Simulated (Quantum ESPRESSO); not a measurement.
**SnF4 (I4/mmm): cell and dielectric tensors by ph.x**

Aim: the relaxed cell of SnF4 (I4/mmm) and its electronic and static dielectric tensors, which screen a charged defect from its periodic copies.

Calculated with Quantum ESPRESSO 7.5; Quantum ESPRESSO plane-wave DFT, PBEsol, GBRV 1.5 PBEsol potentials.

## (1) Starting point

The structure is tetragonal, space group I4/mmm (No. 139). The conventional cell has a = 4.078 Å, b = 4.078 Å, c = 7.769 Å, α = 90.00°, β = 90.00°, γ = 90.00°. Nearest to Sn lie 6 F at 1.90 to 2.04 Å. Nearest to F lie 1 Sn at 1.90 Å. Nearest to F lie 2 Sn at 2.04 Å. Farther neighbours and most contacts between anions are not listed.

## (2) Relaxing cell and atoms

Linear response needs a structure at rest, so cell and atoms are relaxed first, and a last SCF run takes the basis of the final cell.

File pw.in:

```
&CONTROL
  calculation = 'vc-relax'
  prefix = 'pwscf'
  outdir = './tmp'
  pseudo_dir = './pseudo'
  tprnfor = .true.
  tstress = .true.
  disk_io = 'low'
  nstep = 70
  forc_conv_thr = 0.00019
  etot_conv_thr = 0.0001
/
&SYSTEM
  ibrav = 0
  nat = 5
  ntyp = 2
  ecutwfc = 40
  ecutrho = 324
  nbnd = 25
  occupations = 'fixed'
/
&ELECTRONS
  conv_thr = 5d-09
  electron_maxstep = 100
  mixing_beta = 0.5
/
&IONS
  ion_dynamics = 'bfgs'
/
&CELL
  press_conv_thr = 0.3
/
ATOMIC_SPECIES
Sn   118.7100 sn_pbesol_v1.4.uspp.F.UPF
F     18.9984 f_pbesol_v1.4.uspp.F.UPF
CELL_PARAMETERS angstrom
  -2.0391568000    2.0391568000    3.8846531000
   2.0391568000   -2.0391568000    3.8846531000
   2.0391568000    2.0391568000   -3.8846531000
ATOMIC_POSITIONS crystal
Sn     0.0000000000    0.0000000000    0.0000000000
F      0.7556089000    0.7556089000    0.0000000000
F      0.5000000000    0.0000000000    0.5000000000
F      0.0000000000    0.5000000000    0.5000000000
F      0.2443911000    0.2443911000    0.0000000000
K_POINTS automatic
9 9 9 0 0 0
```

On the command line:

```console
$ OMP_NUM_THREADS=1 mpirun -n 8 pw.x -nk 8 -in pw.in > pw.out
```

The log of the run:

```text
[shortened: banners, details of potentials and solvers, and blank lines are left out]
     Message from routine setup:
     using ibrav=0 with symmetry is DISCOURAGED, use correct ibrav instead
     K-points division:     npool     =       8
     G-vector sticks info
     bravais-lattice index     =            0
     lattice parameter (alat)  =       9.1426  a.u.
     unit-cell volume          =     436.0237 (a.u.)^3
     number of atoms/cell      =            5
     number of atomic types    =            2
     number of electrons       =        42.00
     number of Kohn-Sham states=           25
     kinetic-energy cutoff     =      40.0000  Ry
     charge density cutoff     =     324.0000  Ry
     scf convergence threshold =      5.0E-09
     mixing beta               =       0.5000
     number of iterations used =            8  plain     mixing
     energy convergence thresh.=      1.0E-04
     force convergence thresh. =      1.9E-04
     press convergence thresh. =      3.0E-01
     Exchange-correlation= SLA  PW   PSX  PSC
                           (   1   4  10   8   0   0   0)
     nstep                     =           70
     crystal axes: (cart. coord. in units of alat)
               a(1) = (  -0.421482   0.421482   0.802936 )
               a(2) = (   0.421482  -0.421482   0.802936 )
               a(3) = (   0.421482   0.421482  -0.802936 )
     PseudoPot. # 1 for Sn read from file:
     sn_pbesol_v1.4.uspp.F.UPF
     Pseudo is Ultrasoft + core correction, Zval = 14.0
[...]
PseudoPot. # 2 for F  read from file:
     f_pbesol_v1.4.uspp.F.UPF
     Pseudo is Ultrasoft, Zval =  7.0
     atomic species   valence    mass     pseudopotential
     Sn               14.00   118.71000     Sn( 1.00)
     F                 7.00    18.99840     F ( 1.00)
     16 Sym. Ops., with inversion, found
     site n.     atom                  positions (alat units)
         1        Sn     tau(   1) = (   0.0000000   0.0000000   0.0000000  )
         2        F      tau(   2) = (   0.0000000   0.0000000   1.2134107  )
[...]
number of k points=    75
                       cart. coord. in units 2pi/alat
        k(    1) = (   0.0000000   0.0000000   0.0000000), wk =   0.0027435
        k(    2) = (   0.1318100   0.1318100   0.0000000), wk =   0.0109739
[...]
Dense  grid:    42875 G-vectors     FFT dimensions: (  54,  54,  54)
     Smooth grid:    14977 G-vectors     FFT dimensions: (  40,  40,  40)
     starting charge      41.0000, renormalised to      42.0000
     Self-consistent Calculation
     iteration #  1     ecut=    40.00 Ry     beta= 0.50
     total energy              =    -353.06263297 Ry
     estimated scf accuracy    <       0.47859284 Ry
     iteration #  2     ecut=    40.00 Ry     beta= 0.50
[...]
total energy              =    -353.19652470 Ry
     estimated scf accuracy    <       0.00000004 Ry
     iteration #  9     ecut=    40.00 Ry     beta= 0.50
[...]
k = 0.0000 0.0000 0.0000 (  1895 PWs)   bands (ev):
   -19.4535 -19.3234 -18.7204 -17.0908 -16.4571 -16.3270 -16.3270 -15.0916
   -14.5281  -2.5705  -2.5705  -1.1403  -0.4405   0.6636   0.6636   0.7081
[...]
k = 0.1318 0.1318 0.0000 (  1861 PWs)   bands (ev):
   -19.3852 -19.2562 -18.7080 -17.1097 -16.4610 -16.3292 -16.3279 -15.2689
   -14.5822  -3.0758  -2.2773  -1.0431   0.0411   0.5220   0.5346   0.7290
[...]
[... the bands of further k-points are left out ...]
     highest occupied, lowest unoccupied level (ev):     2.6599    5.8492
!    total energy              =    -353.19652472 Ry
     estimated scf accuracy    <          2.2E-09 Ry
[...]
convergence has been achieved in   9 iterations
     Forces acting on atoms (cartesian axes, Ry/au):
     atom    1 type  1   force =     0.00000000    0.00000000    0.00000000
     atom    2 type  2   force =    -0.00000000   -0.00000000    0.00381149
[...]
Total force =     0.005390     Total SCF correction =     0.000012
          total   stress  (Ry/bohr**3)                   (kbar)     P=        7.86
   0.00007465  -0.00000000   0.00000000           10.98       -0.00        0.00
  -0.00000000   0.00007465  -0.00000000           -0.00       10.98       -0.00
[...]
number of scf cycles    =   1
     number of bfgs steps    =   0
     enthalpy           new  =    -353.1965247204 Ry
     new trust radius        =       0.0077933852 bohr
[...]
new unit-cell volume =    437.77372 a.u.^3 (    64.87137 Ang^3 )
[...]
CELL_PARAMETERS (angstrom)
  -2.042962125   2.042962125   3.885728615
   2.042962125  -2.042962125   3.885728615
[...]
ATOMIC_POSITIONS (crystal)
Sn               0.0000000000        0.0000000000        0.0000000000
F                0.7558685056        0.7558685056        0.0000000000
[...]
Self-consistent Calculation
     iteration #  1     ecut=    40.00 Ry     beta= 0.50
     total energy              =    -353.19664760 Ry
     estimated scf accuracy    <       0.00000522 Ry
[... 67 further cycles ...]
     iteration #  2     ecut=    40.00 Ry     beta= 0.50
[...]
total energy              =    -353.19751240 Ry
     estimated scf accuracy    <          7.2E-10 Ry
     iteration # 11     ecut=    40.00 Ry     beta= 0.50
     End of self-consistent calculation
          k = 0.0000 0.0000 0.0000 (  1903 PWs)   bands (ev):
   -19.7246 -19.5963 -19.0645 -17.4440 -16.7910 -16.6593 -16.6593 -15.4541
   -14.8570  -2.8489  -2.8489  -1.4098  -0.8101   0.3758   0.3758   0.4247
[...]
14.7747
          k = 0.1313 0.1313 0.0000 (  1915 PWs)   bands (ev):
   -19.6575 -19.5321 -19.0520 -17.4614 -16.7947 -16.6614 -16.6604 -15.6262
   -14.9091  -3.3576  -2.5617  -1.3173  -0.3261   0.2399   0.2629   0.4385
[...]
14.8379
     [... the bands of further k-points are left out ...]
     highest occupied, lowest unoccupied level (ev):     2.3176    5.5343
!    total energy              =    -353.19751240 Ry
     estimated scf accuracy    <          2.1E-11 Ry
     The total energy is the sum of the following terms:
     one-electron contribution =    -167.64862803 Ry
     hartree contribution      =     109.78590388 Ry
     xc contribution           =     -79.53789536 Ry
     ewald contribution        =    -215.79689290 Ry
     convergence has been achieved in  11 iterations
     Forces acting on atoms (cartesian axes, Ry/au):
     atom    1 type  1   force =    -0.00000000   -0.00000000    0.00000000
     atom    2 type  2   force =    -0.00000000   -0.00000000   -0.00001531
[...]
Total force =     0.000022     Total SCF correction =     0.000001
          total   stress  (Ry/bohr**3)                   (kbar)     P=        1.76
   0.00000815   0.00000000   0.00000000            1.20        0.00        0.00
  -0.00000000   0.00000815   0.00000000           -0.00        1.20        0.00
[...]
JOB DONE.
```

Elapsed: 2 min, on 8 MPI ranks of Intel Xeon Platinum 8488C (Sapphire Rapids), shared host; peak memory 0.85 GiB; 16 min of CPU time.

The volume goes from 64.61 to 66.41 Å³, a change of 2.8 %.

## (3) Response to a field and to displacements

After an SCF run on the relaxed cell, ph.x solves the response to a uniform field (electronic tensor, Born charges) and to each displacement at the zone centre; dynmat.x imposes the sum rule and adds the polar modes' share, which gives the static tensor.

File pw.in:

```
&CONTROL
  calculation = 'scf'
  prefix = 'pwscf'
  outdir = './tmp'
  pseudo_dir = './pseudo'
  tprnfor = .true.
  disk_io = 'low'
/
&SYSTEM
  ibrav = 0
  nat = 5
  ntyp = 2
  ecutwfc = 40
  ecutrho = 324
  nbnd = 25
  occupations = 'fixed'
/
&ELECTRONS
  conv_thr = 5d-09
  electron_maxstep = 100
  mixing_beta = 0.5
/
ATOMIC_SPECIES
Sn   118.7100 sn_pbesol_v1.4.uspp.F.UPF
F     18.9984 f_pbesol_v1.4.uspp.F.UPF
CELL_PARAMETERS angstrom
  -2.0466241790    2.0466241790    3.9637023805
   2.0466241790   -2.0466241790    3.9637023805
   2.0466241790    2.0466241790   -3.9637023805
ATOMIC_POSITIONS crystal
Sn     0.0000000000    0.0000000000    0.0000000000
F      0.7611000041    0.7611000041    0.0000000000
F      0.5000000000    0.0000000000    0.5000000000
F      0.0000000000    0.5000000000    0.5000000000
F      0.2388999959    0.2388999959    0.0000000000
K_POINTS automatic
8 8 8 0 0 0
```

File ph.in:

```
dielectric tensors
&INPUTPH
  prefix = 'pwscf'
  outdir = './tmp'
  tr2_ph = 1d-15
  epsil = .true.
  trans = .true.
  fildyn = 'dyn'
  alpha_mix(1) = 0.5
/
0.0 0.0 0.0
```

File dynmat.in:

```
&INPUT
  fildyn = 'dyn'
  asr = 'crystal'
  lperm = .true.
/
```

On the command line:

```console
$ OMP_NUM_THREADS=1 mpirun -n 8 pw.x -nk 8 -in pw.in > pw.out
$ OMP_NUM_THREADS=1 mpirun -n 8 ph.x -nk 8 -in ph.in > ph.out
$ OMP_NUM_THREADS=1 dynmat.x -in dynmat.in > dynmat.out
```

The log of the run:

```text
[shortened: banners, details of potentials and solvers, and blank lines are left out]
[banner, memory and clock lines left out]
     ./tmp/pwscf.save/
     IMPORTANT: XC functional enforced from input :
     Exchange-correlation= PBESOL
                           (   1   4  10   8   0   0   0)
     Any further DFT definition will be discarded
     Please, verify this is what you really want
     G-vector sticks info
     Number and degeneracy of irreps per q-point
       N         xq(1)         xq(2)         xq(3)   N irreps
       1   0.000000000   0.000000000   0.000000000      10
        1   2   1   1   1   1   2   2   2   2
     Calculation of q =    0.0000000   0.0000000   0.0000000
     dielectric tensors
     bravais-lattice index     =            0
     lattice parameter (alat)  =       9.2747  a.u.
     unit-cell volume          =     448.1608 (a.u.)^3
     number of atoms/cell      =            5
     number of atomic types    =            2
     kinetic-energy cut-off    =      40.0000  Ry
     charge density cut-off    =     324.0000  Ry
     convergence threshold     =      1.0E-15
     beta                      =       0.5000
     number of iterations used =            4
     Exchange-correlation= PBESOL
                           (   1   4  10   8   0   0   0)
     crystal axes: (cart. coord. in units of alat)
               a(1) = ( -0.4170  0.4170  0.8076 )
               a(2) = (  0.4170 -0.4170  0.8076 )
               a(3) = (  0.4170  0.4170 -0.8076 )
     Atoms inside the unit cell:
     site n.  atom      mass           positions (alat units)
        1  Sn    118.7100   tau(    1) = (    0.00000    0.00000    0.00000  )
        2  F      18.9984   tau(    2) = (    0.00000    0.00000    1.22933  )
        3  F      18.9984   tau(    3) = (    0.00000    0.41700    0.00000  )
        4  F      18.9984   tau(    4) = (    0.41700    0.00000    0.00000  )
        5  F      18.9984   tau(    5) = (   -0.00000   -0.00000    0.38587  )
     Computing dynamical matrix for
                    q = (   0.0000000   0.0000000   0.0000000 )
     17 Sym.Ops. (with q -> -q+G )
     G cutoff =  705.9741  (  44187 G-vectors)     FFT grid: ( 54, 54, 54)
     G cutoff =  348.6292  (  15287 G-vectors)  smooth grid: ( 40, 40, 40)
     number of k points=    59
                       cart. coord. in units 2pi/alat
        k(    1) = (   0.0000000   0.0000000   0.0000000), wk =   0.0039062
[... left out ...]
     PseudoPot. # 1 for Sn read from file:
     sn_pbesol_v1.4.uspp.F.UPF
     Pseudo is Ultrasoft + core correction, Zval = 14.0
[...]
PseudoPot. # 2 for F  read from file:
     f_pbesol_v1.4.uspp.F.UPF
     Pseudo is Ultrasoft, Zval =  7.0
     Mode symmetry, D_4h(4/mmm) point group:
     Electric field:
     Dielectric constant
     Born effective charges as d Force / d E
     Atomic displacements:
     There are   10 irreducible representations
     Representation     1      1 modes -  To be done
     Representation     2      2 modes -  To be done
     Representation     3      1 modes -  To be done
     Representation     4      1 modes -  To be done
     Representation     5      1 modes -  To be done
[... left out ...]
      Ez  (        0.00000       -0.00000       -0.62755 )
           atom    5  F     Mean Z*:       -0.81627
      Ex  (       -0.70702        0.00000        0.00000 )
      Ey  (       -0.00000       -0.70702       -0.00000 )
      Ez  (        0.00000       -0.00000       -1.03476 )
          Effective charges Sum: Mean:        0.00889
              0.00890       -0.00000       -0.00000
[... left out ...]
          Effective charges (d Force / dE) in cartesian axis with asr applied:
           atom    1  Sn    Mean Z*:        3.99526
      E*x (        4.32704        0.00000        0.00000 )
      E*y (       -0.00000        4.32704        0.00000 )
      E*z (        0.00000        0.00000        3.33171 )
           atom    2  F     Mean Z*:       -0.81804
      E*x (       -0.70880       -0.00000       -0.00000 )
      E*y (        0.00000       -0.70880       -0.00000 )
      E*z (       -0.00000       -0.00000       -1.03653 )
           atom    3  F     Mean Z*:       -1.17959
      E*x (       -0.62382       -0.00000        0.00000 )
      E*y (        0.00000       -2.28563        0.00000 )
      E*z (       -0.00000        0.00000       -0.62932 )
           atom    4  F     Mean Z*:       -1.17959
      E*x (       -2.28563        0.00000        0.00000 )
      E*y (        0.00000       -0.62382       -0.00000 )
      E*z (        0.00000        0.00000       -0.62932 )
           atom    5  F     Mean Z*:       -0.81804
      E*x (       -0.70880        0.00000        0.00000 )
      E*y (       -0.00000       -0.70880       -0.00000 )
      E*z (        0.00000       -0.00000       -1.03653 )
     Representation #   1 mode #   1
     Self-consistent Calculation
[... left out ...]
     Self-consistent Calculation
[... left out ...]
     Self-consistent Calculation
[... left out ...]
          Dielectric constant in cartesian axis
          (       2.490131349      -0.000000000      -0.000000000 )
          (      -0.000000000       2.490131349       0.000000000 )
          (      -0.000000000      -0.000000000       2.480043490 )
[... left out ...]
     freq (    1) =      -0.446636 [THz] =     -14.898157 [cm-1]
     freq (    2) =      -0.415619 [THz] =     -13.863548 [cm-1]
     freq (    3) =      -0.415619 [THz] =     -13.863548 [cm-1]
     freq (    4) =       4.001779 [THz] =     133.484993 [cm-1]
     freq (    5) =       4.001779 [THz] =     133.484993 [cm-1]
     freq (    6) =       4.613581 [THz] =     153.892501 [cm-1]
     freq (    7) =       4.613581 [THz] =     153.892501 [cm-1]
     freq (    8) =       5.358539 [THz] =     178.741624 [cm-1]
     freq (    9) =       6.166043 [THz] =     205.677042 [cm-1]
     freq (   10) =       6.222505 [THz] =     207.560410 [cm-1]
     freq (   11) =       6.222505 [THz] =     207.560410 [cm-1]
     freq (   12) =      15.570616 [THz] =     519.379831 [cm-1]
     freq (   13) =      15.570616 [THz] =     519.379831 [cm-1]
     freq (   14) =      17.525168 [THz] =     584.576695 [cm-1]
     freq (   15) =      19.845046 [THz] =     661.959495 [cm-1]
[... left out ...]
     freq (   1-   1) =        -14.9  [cm-1]   --> A_2u X_4' M_4'  I
     freq (   2-   3) =        -13.9  [cm-1]   --> E_u  X_5' M_5'  I
     freq (   4-   5) =        133.5  [cm-1]   --> E_u  X_5' M_5'  I
     freq (   6-   7) =        153.9  [cm-1]   --> E_u  X_5' M_5'  I
     freq (   8-   8) =        178.7  [cm-1]   --> B_2u X_3' M_3'
     freq (   9-   9) =        205.7  [cm-1]   --> A_2u X_4' M_4'  I
     freq (  10-  11) =        207.6  [cm-1]   --> E_g  X_5  M_5   R
     freq (  12-  13) =        519.4  [cm-1]   --> E_u  X_5' M_5'  I
     freq (  14-  14) =        584.6  [cm-1]   --> A_1g X_1  M_1   R
     freq (  15-  15) =        662.0  [cm-1]   --> A_2u X_4' M_4'  I
```

Run time: 9 min. Hardware: 8 MPI ranks; peak memory 1.1 GiB.

dynmat.x ends with

```
# mode   [cm-1]    [THz]      IR
    1     -0.00   -0.0000    0.0000
    2     -0.00   -0.0000    0.0000
    3      0.00    0.0000    0.0000
    4    132.61    3.9755    3.3561
    5    132.61    3.9755    3.3561
    6    154.12    4.6205    1.0599
    7    154.12    4.6205    1.0599
    8    178.74    5.3585    0.0000
    9    205.71    6.1672    1.5476
   10    207.56    6.2225    0.0000
   11    207.56    6.2225    0.0000
   12    519.38   15.5707    7.2596
   13    519.38   15.5707    7.2596
   14    584.58   17.5252    0.0000
   15    661.76   19.8390    4.1810

Electronic dielectric permittivity tensor (relative, adimensional)
         2.490131   -0.000000   -0.000000
        -0.000000    2.490131   -0.000000
        -0.000000    0.000000    2.480043

 ... with zone-center polar mode contributions
        10.916485    0.000000   -0.000000
         0.000000   10.916485    0.000000
        -0.000000    0.000000    3.961173
```

Electronic dielectric tensor:

```
2.49 0.00 0.00
0.00 2.49 0.00
0.00 0.00 2.48
```

Static dielectric tensor:

```
10.92  0.00  0.00
 0.00 10.92  0.00
 0.00  0.00  3.96
```

Optical modes at the zone centre without the long-range field (cm⁻¹): 133, 133, 154, 154, 179, 206, 208, 208, 519, 519, 585, 662.

## (4) What came out

```
electronic dielectric constant, mean              : 2.49
static dielectric constant, mean                  : 8.60
lowest optical mode                               : 133 cm⁻¹
highest optical mode without the long-range field : 662 cm⁻¹
```

In words: The electrons alone screen by 2.49 on average and the ions raise this to 8.60, so the ions give 71 % of the static constant. The static tensor is anisotropic, from 3.96 to 10.92. All optical modes are real, so the cell is stable against zone-centre distortions; other wavevectors weren't tested. Before the sum rule the lowest modes stood at -15 cm⁻¹, a measure of the numerical error of soft modes. A semilocal functional tends to give too large an electronic constant, the mesh wasn't converged for it, and all is harmonic and at 0 K.

[Logs are printed without paths, hosts, clocks, repeated set-up lines and the standing remarks that a program may print on its own settings, such as how far it seeks lower states.]

[Hosts, paths, dates, database ids (printed as entryN), source tags and the programs' standing remarks are cut or masked in the printed files.]
